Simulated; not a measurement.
# BiTeI (P3m1): from the cell to its phonons, part 2 of 2

Wanted: phonon frequencies of BiTeI (P3m1) and what follows from them.

DFT PBEsol, scalar-relativistic, plane waves, PAW.

So far. Step 3 (Relaxing to small forces for the phonons): The largest force component left is 0.75 meV/Å and the pressure is -0.003 GPa, within the tolerances set. The cell now holds 37.34 Å³/atom. The relaxed cell has a = 4.336, c = 6.878 Å (conventional setting).

### Step 4. Linear response at the zone centre

The zone centre is the only wavevector solved here; it holds the modes that light can see, as far as symmetry allows. No field response is asked.

input.yaml

```yaml
crystal:
  lattice:
    - [4.3363372287, 0.0, 0.0]
    - [-2.1681686143, 3.7553781994, 0.0]
    - [0.0, 0.0, 6.8783256503]
  atoms:
    - { symbol: Bi, position: [0.0, 0.0, 0.9215843745] }
    - { symbol: Te, position: [0.6666666667, 0.3333333333, 0.6737598794] }
    - { symbol: I, position: [0.3333333333, 0.6666666667, 0.2239557361] }
kpoints:
  mp_grid: { grid: [9, 9, 4] }
hamiltonian:
  xc: pbesol
scf:
  occupations: { method: fixed }
output:
  eigenvalues: true
phonons:
  method: dfpt
```

Run with:

```sh
$ dft run input.yaml --threads 8 --pin off --max-ram 14336MiB --backend cpu --events-out ev --progress --plain --runs-dir out
```

Numbers of over 12 decimals in the logs are rounded to 6 here.

What it wrote:

```text
[...]
Crystal: 3 atoms, lattice volume = 112.011 Å³
Basis set: ecut = 420 eV, 2213 PW (Γ), exchange–correlation on 60×60×96 points (8 copies of the dense FFT grid, shifted against one another)
Bands: 29, of which v1, the nominal top of the filled ones, is band 24 counted from 1 (23 counted from 0)
Symmetry: 6 space group operations
k-points: 95 of 324 (irreducible under 2 space group operations, time reversal used)
[...]
SCF iter   1: F=—  HF=-26576.844286 eV  |F-HF|=—  |Δ(HF+E_count)|=         —  Δρ=2.03e-3  dr2=8.39e-3  ethr=1.77e-3  ⟨swp⟩=6.0  Hψ=10349  notcnv=0  defer=269
[...]
SCF iter  10: F=-26576.840271 eV  HF=-26576.840271 eV  |F-HF|=1.46e-11  |Δ(HF+E_count)|=  1.46e-10  Δρ=7.90e-8  dr2=9.50e-12  ethr=1.00e-12  ⟨swp⟩=15.9  Hψ=21431  notcnv=0
SCF 1 converged in 10 iterations: F = -26576.840271 eV  dr2 = 9.50e-12
[...]
DFPT response loops at Γ: preconditioner auto → Resta (q_TF=auto, 2.369 Å⁻¹)  ε∞=7.2 (no band partly filled); β = 1.00, the filter's whole step (`scf.mixing.beta` (0.50) is not read by the response loops at its default; to damp them type it under 1.00, their step now; it binds the ground state too); Broyden in place of MSR1
SCF converged after 10 iterations
Free energy (F): -26576.840271 eV
[...]
Internal energy: -26576.840271 eV  (E = F + TS)
E sigma→0 (E₀):  -26576.840271 eV
Fermi energy:    7.172566 eV
[...]
--- Band table (eV; the first three rows and the last of 95) ---
  k-point 0: bands = [... 20 lower, 5.8292, 6.3266, 6.3266, 6.3707, 8.7727, 9.2815, 9.2815, 13.0208, ... 1 higher]
  k-point 1: bands = [... 20 lower, 5.7719, 6.4397, 6.4397, 6.8052, 8.5685, 9.1395, 9.1395, 12.8517, ... 1 higher]
  k-point 2: bands = [... 20 lower, 5.7285, 6.5441, 6.5441, 7.1726, 8.3239, 8.9982, 8.9982, 12.5834, ... 1 higher]
  k-point 94: bands = [... 20 lower, 4.3500, 5.7420, 5.8951, 6.8426, 9.2695, 10.0908, 10.1743, 12.6369, ... 1 higher]
--- Phonons (Γ-DFPT): 6 representative perturbations + reference, on 95 of 324 k-points (Σ response iterations 18) ---
  k mesh reduced under 2 symmetry operations, with k and −k counted as one. Each operation leaves every solved perturbation unchanged. A smaller set is not used because it would not reduce the number of displacements times k-points to solve
  ASR residual: 1.043e-4 → 0.000e0 eV/Å²; symmetrization residual: 4.699e-5 eV/Å²
  ASR residual per site (eV/Å²): 4.64e-5 7.01e-5 1.04e-4
  Γ frequencies (cm⁻¹): 0.00 0.00 0.00 64.14 64.14 95.75 107.88 107.88 150.17
  non-analytic LO–TO correction: not included (Born effective charges unavailable; polar crystals: no LO–TO splitting at Γ)
```

Elapsed: 53 s, on 8 threads of Arm Neoverse N1, shared host; peak memory 1.4 GiB.

Reading the cycles: dr2 is the Hartree energy of the density residual (eV), the measure of convergence; HF is the Harris–Foulkes estimate of the energy, which meets the free energy F at convergence.

This step gave:

| Item | Value |
| --- | --- |
| sum-rule residual before enforcement | 1.04e-4 eV/Å² |
| point group | 3m |
| highest optical mode at the zone centre (no LO-TO term) | 150.2 cm⁻¹ |
| lowest optical zone-centre mode | 64.14 cm⁻¹ |

Without the LO-TO term. Patterns of degenerate modes are one choice out of their space. Modes at Γ, with each element's share of the kinetic energy:

```
mode  frequency (cm⁻¹)  symmetry  Bi %  Te %  I %
   1               0.0  acoustic    45    28   27
   2               0.0  acoustic    45    28   27
   3               0.0  acoustic    45    28   27
   4              64.1         E    32     1   67
   5              64.1         E    32     1   67
   6              95.8        A1     8    22   70
   7             107.9         E    23    72    5
   8             107.9         E    23    72    5
   9             150.2        A1    47    51    3
```

Displacements in mode 5 (64.1 cm⁻¹), the largest set to 1:
```
Bi1  0.00 -0.53  0.00
Te2  0.00 -0.12  0.00
I3   0.00  1.00  0.00
```

Displacements in mode 9 (150.2 cm⁻¹), the largest set to 1:
```
Bi1  0.00  0.00 -0.75
Te2  0.00  0.00  1.00
I3   0.00  0.00  0.23
```

Before it was imposed, the acoustic sum rule was missed by 1.0e-4 eV/Å². Small misses are needed for a sound result but don't prove that mesh and cutoff are converged. The lowest optical mode is real, 64.1 cm⁻¹.

### Step 5. What came out

```
space group after relaxation (within 0.01 Å)            : P3m1
volume per atom                                         : 37.3 Å³
gap on the k-mesh                                       : 1.15 eV
highest optical mode at the zone centre (no LO-TO term) : 150 cm⁻¹
lowest optical zone-centre mode                         : 64.1 cm⁻¹
imaginary modes at Γ (the only wavevector solved)       : none
```

In words: The structure is stable against zone-centre distortions, since no mode there is imaginary; other wavevectors were not solved, so zone-boundary instabilities are untested. Without the field, the optical modes at Γ span 64 to 150 cm⁻¹. No dispersion was computed. Spin-orbit coupling is left out, which can matter for the heavy elements here. These are harmonic frequencies at zero temperature: anharmonic shifts, linewidths and thermal expansion are left out.

Comparison with the measured values:

```
                 quantity  measured      PBEsol, PAW
   lattice constant a (Å)    4.3392   4.336 (-0.1 %)
   lattice constant c (Å)     6.854   6.878 (+0.4 %)
band gap (least gap) (eV)      0.38  1.15 (+0.77 eV)
 Raman mode, A1(1) (cm⁻¹)        94      96 (+1.9 %)
     Raman mode, E (cm⁻¹)       102     108 (+5.8 %)
 Raman mode, A1(2) (cm⁻¹)       150     150 (+0.1 %)
```

Measured values from pmc:4585808 (2015), arxiv:1209.1656 (2012) and arxiv:1305.5485 (2013).

How well it matches: Measured modes were matched to the nearest mode of that symmetry; at PBEsol, PAW, 3 of them have a partner, and the computed frequencies miss them by 2.6 % on average (mean signed +2.6 %), which is good agreement. The lattice constant a is off by -0.1 %: good agreement. The lattice constant c is off by +0.4 %: good agreement. The band gap is off by +0.77 eV. An optical gap can lie under the band gap by the exciton's binding. Spin-orbit coupling, left out here, can change the gap with such heavy elements. Zero-point and thermal motion shift the measured gap. The grades are ours: good and fair within 0.7 and 1.5 % for the lattice constant a, 0.8 and 2 % for the lattice constant c and 3 and 7 % for the Raman mode. For lattice constants and Raman mode the calculation has a static lattice, without zero-point motion or thermal expansion.

[Logs are printed without paths, hosts, clocks, repeated set-up lines and the standing remarks that a program may print on its own settings, such as how far it seeks lower states.]

[Hosts, paths, dates, database ids (printed as entryN), source tags and the programs' standing remarks are cut or masked in the printed files.]
